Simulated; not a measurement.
# Magnetic state of Eu from several starts

A self-consistent run ends on one state, which hangs on the start. Several orders of Eu are therefore started and their energies compared.

Method: PBEsol with U = 6 eV on Eu f; plane-wave spin-polarised DFT, collinear, default PAW files, self-consistent single point.

Most raw output is cut from this account.

The database entry behind the starting cell differs from later determinations by our own check (about 0.5 % long), so it need not match the best structure at ambient conditions.

## (1) The starting structure

Symmetry: Im-3m, No. 229, cubic system. The conventional cell has a = 4.606 Å, b = 4.606 Å, c = 4.606 Å, α = 90.00°, β = 90.00°, γ = 90.00°. Eu has 8 Eu at 3.99 Å nearest.

## (2) Start 1: ferro +

A self-consistent run from these starting moments shows which magnetic state they lead to.

All moments start parallel, the simplest order.

Contents of input.yaml:

```yaml
crystal:
  lattice:
    - [-2.303, 2.303, 2.303]
    - [2.303, -2.303, 2.303]
    - [2.303, 2.303, -2.303]
  atoms:
    - { symbol: Eu, position: [0.0, 0.0, 0.0], spin: 7.0 }
magnetization:
  spin_polarized: true
kpoints:
  mp_grid: { grid: [10, 10, 10] }
hamiltonian:
  xc: pbesol
  hubbard: { sites: [{ species: Eu, l: f, u_eff: 6.0 }] }
scf:
  occupations: { method: fermi_dirac, width: 0.1 }
  lower_state_search: "off"
checkpoint:
  write: ground.run
  compress: false
  write_wavefunctions: false
  write_every: 100000
output:
  write_density: true
  write_potential: true
  elf: true
  volumetric_format: npy
```

The run is started by

```console
> dft run input.yaml --threads 4 --pin off --max-ram 8192MiB --backend cpu --events-out ev --progress --plain --runs-dir out
```

Wall time 2.7 s (4 threads of Arm Neoverse V2, shared host); peak memory 0.35 GiB.

Site moment by atom:

```
atom  site moment (μB)
 Eu1              7.18
```

The run ends ferromagnetic, with moments up to 7.18 μB.

Spin density in the ac plane of the conventional cell at fractional y = 0.000, with atoms of Eu within 0.2 Å of it.

Values in e/Å³, 14 rows by 14 columns, each cell a mean:
```
11  4  1  0  0  0  0  0  0  0  0  0  2  8
 2  1  0  0  0  0  0  0  0  0  0  0  0  2
 0  0  0  0  0  0  0  0  0  0  0  0  0  0
 0  0  0  0  0  0  0  0  0  0  0  0  0  0
 0  0  0  0  0  0  0  0  0  0  0  0  0  0
 0  0  0  0  0  0  0  0  0  0  0  0  0  0
 0  0  0  0  0  0  0  0  0  0  0  0  0  0
 0  0  0  0  0  0  0  0  0  0  0  0  0  0
 0  0  0  0  0  0  0  0  0  0  0  0  0  0
 0  0  0  0  0  0  0  0  0  0  0  0  0  0
 0  0  0  0  0  0  0  0  0  0  0  0  0  0
 1  0  0  0  0  0  0  0  0  0  0  0  0  1
 6  2  0  0  0  0  0  0  0  0  0  0  1  4
15  6  1  0  0  0  0  0  0  0  0  0  2 11
```
Columns run along a (4.6 Å), rows up along c (4.6 Å), edges of the conventional cell, whose origin can differ from the input's. Atoms in or near the plane, at fractional coordinates: Eu at (0.00, 0.00).

Valence density in the ac plane of the conventional cell at fractional y = 0.000, with atoms of Eu within 0.2 Å of it. It is the smooth field of the valence electrons, not physical close to the nuclei.

Ten steps, logarithmic in the rise over the least value, from '0' (0 e/Å³) to '9' (14 e/Å³), each cell a mean:
```
98530000001479
76420000001357
44210000000134
21000000000011
00000000000000
00000000000000
00000000000000
00000000000000
00000000000000
10000000000000
32100000000123
65310000000245
87520000001468
98631000002479
```
Columns run along a (4.6 Å), rows up along c (4.6 Å), edges of the conventional cell, whose origin can differ from the input's. Atoms in or near the plane, at fractional coordinates: Eu at (0.00, 0.00).

ELF in the ac plane of the conventional cell at fractional y = 0.000, with atoms of Eu within 0.2 Å of it. It is the smooth field of the valence electrons, not physical close to the nuclei.

Ten even steps from '0' (0.10) to '9' (0.76), each cell a mean:
```
28950034202895
99820145200599
87300255310158
21001355420002
00013455542100
22345555554322
45555555555554
34455555555543
01134555543210
00002455531000
54100355410025
99610145300389
79940145201798
07950034202892
```
Columns run along a (4.6 Å), rows up along c (4.6 Å), edges of the conventional cell, whose origin can differ from the input's. Atoms in or near the plane, at fractional coordinates: Eu at (0.00, 0.00).

## (3) Run 2 (antiferro q=(1/2,1/2,1/2) +−)

Wavevectors q are in fractions of the reciprocal vectors of the first cell as typed.

Opposed moments come next; the k mesh has the same density, so that energies compare.

This order needs a doubled cell of 2 atoms.

input.yaml, the sections that differ from step 2:

```yaml
crystal:
  lattice:
    - [-4.606, 4.606, 4.606]
    - [0.0, 0.0, 4.606]
    - [0.0, 4.606, 0.0]
  atoms:
    - { symbol: Eu, position: [0.0, 0.0, 0.0], spin: 7.0 }
    - { symbol: Eu, position: [0.5, 0.0, 0.0], spin: -7.0 }
kpoints:
  mp_grid: { grid: [5, 10, 10] }
# magnetization, hamiltonian, scf, checkpoint: as in step 2
# output: removed
```

Elapsed: 3 s, on 4 threads; peak memory 0.48 GiB.

Site moment by atom:

```
atom  site moment (μB)
 Eu1              7.04
 Eu2             -7.04
```

The run ends antiferromagnetic, with moments up to 7.04 μB, 23.8 meV an atom above the first run in free energy.

## (4) Start 3: antiferro q=(0,0,1/2) +−

The density is converged from the given moments; the state reached depends on that start.

The cell is doubled to 2 atoms to hold this order.

This run holds the same structure in another cell (a 7.978 → 3.989 Å, b 4.606 → 3.989 Å, c 4.606 → 7.978 Å, α 90.0 → 109.5°, β 54.7 → 109.5°, γ 54.7 → 109.5°).

input.yaml, the sections that differ from step 3:

```yaml
crystal:
  lattice:
    - [-2.303, 2.303, 2.303]
    - [2.303, -2.303, 2.303]
    - [4.606, 4.606, -4.606]
  atoms:
    - { symbol: Eu, position: [0.0, 0.0, 0.0], spin: 7.0 }
    - { symbol: Eu, position: [0.0, 0.0, 0.5], spin: -7.0 }
kpoints:
  mp_grid: { grid: [10, 10, 5] }
# magnetization, hamiltonian, scf, checkpoint: as in step 3
```

Elapsed: 8.6 s, on 4 threads; peak memory 0.71 GiB; 33 s of CPU time.

Site moment by atom:

```
atom  site moment (μB)
 Eu1              7.10
 Eu2             -7.10
```

The run ends antiferromagnetic, with moments up to 7.10 μB, 9.18 meV an atom above the first run in free energy.

## (5) Ranking

Lowest of the starts tried; no proof of the ground state. Ranking, by row:

```
                 typed order        final state  order kept  energy over the lowest (meV an atom)  energy (meV a magnetic atom)  largest moment (μB)  net moment (μB a cell)  atoms
                     ferro +      ferromagnetic         yes                                     0                             0                7.177                   7.432      1
    antiferro q=(0,0,1/2) +-  antiferromagnetic         yes                                 9.176                         9.176                  7.1                       0      2
antiferro q=(1/2,1/2,1/2) +-  antiferromagnetic         yes                                 23.83                         23.83                7.037                       0      2
```

## (6) Check by the couplings

Couplings from a run on the lowest state (constrained moments), the nearest shells, then any above a tenth of the largest J:

```
 pair  distance (Å)  mean J (meV)  range within the shell (meV)
Eu–Eu          3.99          3.45                             0
Eu–Eu          4.61          1.56                             0
Eu–Eu          6.51        -0.772                             0
Eu–Eu          7.64        -0.277                             0
Eu–Eu          7.98        -0.602                             0
Eu–Eu          9.21        0.0085                             0
Eu–Eu         10.04        -0.189                             0
Eu–Eu         10.30       -0.0522                             0
```

With E = −Σ J e·e over ordered pairs, summed pair by pair out to 11.28 Å, the orders cost (meV a magnetic atom):

```
                 typed order  self-consistent  from the couplings
                     ferro +              0.0                 0.0
    antiferro q=(0,0,1/2) +-              9.2                14.4
antiferro q=(1/2,1/2,1/2) +-             23.8                32.9
```

## (7) What came out

```yaml
lowest_state_found: ferromagnetic (typed ferro +)
largest_site_moment_in_that_state: 7.18 μB
net_moment_a_cell_in_that_state: 7.43 μB
next_state: antiferromagnetic, 9.18 meV a magnetic atom higher
```

**Reading.** Of the runs that finished, the ferromagnetic state from the start «ferro +» lies lowest, with moments up to 7.18 μB, 9.2 meV a magnetic atom below the next, an antiferromagnetic state. The moments on Eu change by no more than 2 % between the orders, so they keep their size. A coupling run on the lowest state with moments reads a negative rotation (-14 meV a cell at q = (0.10, 0.20, -0.20) of its cell, a point of a coarse mesh), so another order, collinear or not, may lie lower; for orders in the ranking the self-consistent energies outweigh this reading. The couplings rank the orders as the self-consistent runs do; the largest miss is 9.05 meV, on an order at 23.8 meV. These are free energies at a smearing of 0.1 eV; extrapolated to zero width the step to the next state is 3.83 meV a magnetic atom.

To bear in mind: Only free energies at a smearing of 0.1 eV are compared; with states at the Fermi level the differences shift at zero width. Only 3 distinct end states were reached, which is no proof of the ground state: further patterns and wavevectors are not in the ranking. The cell is a database entry; whether it is the phase that this substance takes at low temperature was not checked, so the results belong to this structure alone. The program's own search for lower states was off in the run that this rests on. The 4f shell is half filled, so it carries no orbital moment to first order.

[Logs and program files are shortened in this print: banners, set-up blocks, solver, clock and traceback lines can be left out without a mark of their own.]

[Logs are printed without paths, hosts, clocks, repeated set-up lines and the standing remarks that a program may print on its own settings, such as how far it seeks lower states.]

[Hosts, paths, dates, database ids (printed as entryN), source tags and the programs' standing remarks are cut or masked in the printed files.]

[Where a cell is said to come from a database of computed structures, the database is the Materials Project.]
